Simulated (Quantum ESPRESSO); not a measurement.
# Germanium (Fd-3m): zone-centre phonons, part 2 of 2

Which modes does Germanium (Fd-3m) have at the zone centre?

Quantum ESPRESSO 7.5; DFT PBEsol, scalar-relativistic, plane waves, PseudoDojo norm-conserving pseudopotentials.

So far. Step 5 (Linear response at Γ): The acoustic modes at Γ come out as far as 15.8 cm⁻¹ from zero, where they should vanish, a sizeable error of basis and grid or of the response kernel of this functional. The relaxed cell has a = 5.676 Å (conventional setting).

## Step 6: Modes with the sum rule

A rigid shift of the crystal must cost nothing, but grids and finite bases break this; the acoustic sum rule is imposed before the matrix is diagonalised again.

dynmat.in

```
&INPUT
  fildyn = 'g.dyn'
  asr    = 'simple'
  fileig = 'dynmat.eig'
/
```

The run is started by

```sh
$ dynmat.x -in dynmat.in > dynmat.out
```

Log:

```text
[banner, memory and clock lines left out]
Program DYNMAT v.7.5

     Reading Dynamical Matrix from file g.dyn
     ...Force constants read
     ...epsilon and Z* not read (not found on file)
     A direction for q was not specified:TO-LO splitting will be absent

     Polarizability (A^3 units)
     multiply by 1.000000 for Clausius-Mossotti correction
         0.000000    0.000000    0.000000
         0.000000    0.000000    0.000000
         0.000000    0.000000    0.000000

     IR activities are in (D/A)^2/amu units

# mode   [cm-1]    [THz]      IR
    1     -0.00   -0.0000    0.0000
    2      0.00    0.0000    0.0000
    3      0.00    0.0000    0.0000
    4    280.05    8.3957    0.0000
    5    280.05    8.3957    0.0000
    6    280.05    8.3957    0.0000
```

Run time: 0.48 s. Hardware: 1 thread of Arm Neoverse V2, shared host.

Numbers from this step:

```yaml
highest_optical_zone_centre_mode_no_lo_to_term: 280.1 cm⁻¹
lowest_optical_zone_centre_mode: 280.1 cm⁻¹
```

Unit eigenvectors of the mass-weighted matrix after the sum rule; no LO-TO term. Modes at Γ:

```
mode  frequency (cm⁻¹)  symmetry
   1               0.0  acoustic
   2               0.0  acoustic
   3               0.0  acoustic
   4             280.0       T2g
   5             280.0       T2g
   6             280.0       T2g
```

Displacements in mode 6 (280.0 cm⁻¹), the largest set to 1:
```
Ge1  0.00  0.21  1.00
Ge2  0.00 -0.21 -1.00
```

The rule also moves an optical mode by 0.4 cm⁻¹.

## Step 7: Check by a frozen phonon

The atoms are moved along one mode, by 0.015 Å at most in any Cartesian component, and the restoring forces give its frequency without the response code: a check of the response kernel of this functional.

frozen.in

```
&CONTROL
  calculation = 'scf'
  prefix      = 'x'
  outdir      = './tmp'
  pseudo_dir  = './pseudo'
  tprnfor     = .true.
/
&SYSTEM
  ibrav       = 0
  nat         = 2
  ntyp        = 1
  ecutwfc     = 86.0
  occupations = 'smearing'
  smearing    = 'mv'
  degauss     = 0.02
/
&ELECTRONS
  conv_thr         = 1.0d-11
  mixing_beta      = 0.7
  electron_maxstep = 100
/
ATOMIC_SPECIES
 Ge     72.6300  Ge.upf
CELL_PARAMETERS angstrom
    -2.837919481    0.000000000    2.837919481
     0.000000000    2.837919481    2.837919481
    -2.837919481    2.837919481    0.000000000
ATOMIC_POSITIONS crystal
 Ge     0.502094301   0.503191261   0.497905699
 Ge     0.247905699   0.246808739   0.252094301
K_POINTS automatic
 12 12 12 0 0 0
```

The run is started by

```sh
$ OMP_NUM_THREADS=1 mpirun -n 4 pw.x -nk 4 -in frozen.in > frozen.out
```

Log:

```text
[banner, memory and clock lines left out]
Program PWSCF v.7.5

     Message from routine setup:
     using ibrav=0 with symmetry is DISCOURAGED, use correct ibrav instead

     G-vector sticks info

     bravais-lattice index     =            0
     lattice parameter (alat)  =       7.5843  a.u.
     unit-cell volume          =     308.4799 (a.u.)^3
     number of atoms/cell      =            2
     number of atomic types    =            1
     number of electrons       =        28.00
     number of Kohn-Sham states=           18
     kinetic-energy cutoff     =      86.0000  Ry
     charge density cutoff     =     344.0000  Ry
     scf convergence threshold =      1.0E-11
     mixing beta               =       0.7000
     number of iterations used =            8  plain     mixing
     Exchange-correlation= PBESOL
                           (   1   4  10   8   0   0   0)

     celldm(1)=   7.584273  celldm(2)=   0.000000  celldm(3)=   0.000000
     celldm(4)=   0.000000  celldm(5)=   0.000000  celldm(6)=   0.000000

     crystal axes: (cart. coord. in units of alat)
               a(1) = (  -0.707107   0.000000   0.707107 )
               a(2) = (   0.000000   0.707107   0.707107 )
               a(3) = (  -0.707107   0.707107   0.000000 )

     reciprocal axes: (cart. coord. in units 2 pi/alat)
               b(1) = ( -0.707107 -0.707107  0.707107 )
               b(2) = (  0.707107  0.707107  0.707107 )
               b(3) = ( -0.707107  0.707107 -0.707107 )

     PseudoPot. # 1 for Ge read from file:
     ./pseudo/Ge.upf
     Pseudo is Norm-conserving + core correction, Zval = 14.0
     Using radial grid of 1560 points,  6 beta functions with:
                l(1) =   0
                l(2) =   0
                l(3) =   1
                l(4) =   1
                l(5) =   2
                l(6) =   2

     atomic species   valence    mass     pseudopotential
     Ge               14.00    72.63000     Ge( 1.00)

      2 Sym. Ops., with inversion, found ( 1 have fractional translation)

   Cartesian axes

     site n.     atom                  positions (alat units)
         1        Ge     tau(   1) = (  -0.7071068   0.7078824   0.7108442  )
         2        Ge     tau(   2) = (  -0.3535534   0.3527777   0.3498159  )

     number of k points=   868  Marzari-Vanderbilt smearing, width (Ry)=  0.0200

     Number of k-points >= 100: set verbosity='high' to print them.

     Dense  grid:    33223 G-vectors     FFT dimensions: (  48,  48,  48)

     Initial potential from superposition of free atoms

     starting charge      27.9985, renormalised to      28.0000
     Starting wfcs are   18 randomized atomic wfcs

     per-process dynamical memory:   285.1 Mb

     Self-consistent Calculation

     iteration #  1     ecut=    86.00 Ry     beta= 0.70
     Davidson diagonalization with overlap
     ethr =  1.00E-02,  avg # of iterations =  4.2

     Threshold (ethr) on eigenvalues was too large:
     Diagonalizing with lowered threshold

     Davidson diagonalization with overlap
     ethr =  1.07E-04,  avg # of iterations =  4.2

     total energy              =    -356.80544216 Ry
     estimated scf accuracy    <       0.03238794 Ry

     iteration #  2     ecut=    86.00 Ry     beta= 0.70
     Davidson diagonalization with overlap
     ethr =  1.16E-04,  avg # of iterations =  1.0

     total energy              =    -356.80656806 Ry
     estimated scf accuracy    <       0.00134104 Ry

     iteration #  3     ecut=    86.00 Ry     beta= 0.70
     Davidson diagonalization with overlap
     ethr =  4.79E-06,  avg # of iterations =  3.2

     total energy              =    -356.80668643 Ry
     estimated scf accuracy    <       0.00002644 Ry

     iteration #  4     ecut=    86.00 Ry     beta= 0.70
     Davidson diagonalization with overlap
     ethr =  9.44E-08,  avg # of iterations =  2.4

     total energy              =    -356.80669275 Ry
     estimated scf accuracy    <       0.00000102 Ry

     iteration #  5     ecut=    86.00 Ry     beta= 0.70
     Davidson diagonalization with overlap
     ethr =  3.63E-09,  avg # of iterations =  2.9

     total energy              =    -356.80669303 Ry
     estimated scf accuracy    <       0.00000005 Ry

     iteration #  6     ecut=    86.00 Ry     beta= 0.70
     Davidson diagonalization with overlap
     ethr =  1.95E-10,  avg # of iterations =  2.2

     total energy              =    -356.80669304 Ry
     estimated scf accuracy    <          7.3E-09 Ry

     iteration #  7     ecut=    86.00 Ry     beta= 0.70
     Davidson diagonalization with overlap
     ethr =  2.61E-11,  avg # of iterations =  2.1

     total energy              =    -356.80669304 Ry
     estimated scf accuracy    <          2.4E-10 Ry

     iteration #  8     ecut=    86.00 Ry     beta= 0.70
     Davidson diagonalization with overlap
     ethr =  8.53E-13,  avg # of iterations =  3.5

     End of self-consistent calculation

     Number of k-points >= 100: set verbosity='high' to print the bands.

     the Fermi energy is     9.2924 ev

!    total energy              =    -356.80669304 Ry
     estimated scf accuracy    <          7.6E-12 Ry
     smearing contrib. (-TS)   =       0.00011123 Ry
     internal energy E=F+TS    =    -356.80680428 Ry

     The total energy is F=E-TS. E is the sum of the following terms:
     one-electron contribution =    -184.55212943 Ry
     hartree contribution      =     110.98421168 Ry
     xc contribution           =     -86.37404941 Ry
     ewald contribution        =    -196.86483712 Ry

     convergence has been achieved in   8 iterations

     Forces acting on atoms (cartesian axes, Ry/au):

     atom    1 type  1   force =    -0.00022529   -0.00254929   -0.01228503
     atom    2 type  1   force =     0.00022529    0.00254929    0.01228503

     Total force =     0.017747     Total SCF correction =     0.000004

     XML data file, charge density, pseudopotentials, collected wavefunctions
```

Run time: 3.9 min. Hardware: 4 MPI ranks; 16 min of CPU time.

Numbers from this step:

```yaml
frequency_from_the_forces: 280.8 cm⁻¹
frequency_from_linear_response: 280 cm⁻¹
```

The forces give 280.8 cm⁻¹ against 280.0 cm⁻¹ from linear response after the sum rule and 279.6 cm⁻¹ before it.

## Step 8: What came out

| Quantity | Value |
| --- | --- |
| space group after relaxation | Fd-3m |
| volume per atom | 22.9 Å³ |
| highest optical zone-centre mode (no LO-TO term) | 280.1 cm⁻¹ |
| imaginary optical modes at the zone centre (no q mesh in this session) | none |

At the PBEsol level the optical modes of Germanium (Fd-3m) at the zone centre lie at 280 cm⁻¹. These are harmonic frequencies at zero temperature: anharmonic shifts and linewidths and thermal expansion are left out. In a metal the frequencies hang on the k mesh and the smearing, most of all near Kohn anomalies. This level closes the gap of a semiconductor at Γ; on a mesh that holds Γ the partly filled states there soften the zone-centre modes by up to a few per cent.

[Host names and launcher messages were left out of these logs when they were recorded.]

[Logs are printed without paths, hosts, clocks, repeated set-up lines and the standing remarks that a program may print on its own settings, such as how far it seeks lower states.]

[Hosts, paths, dates, database ids (printed as entryN), source tags and the programs' standing remarks are cut or masked in the printed files.]
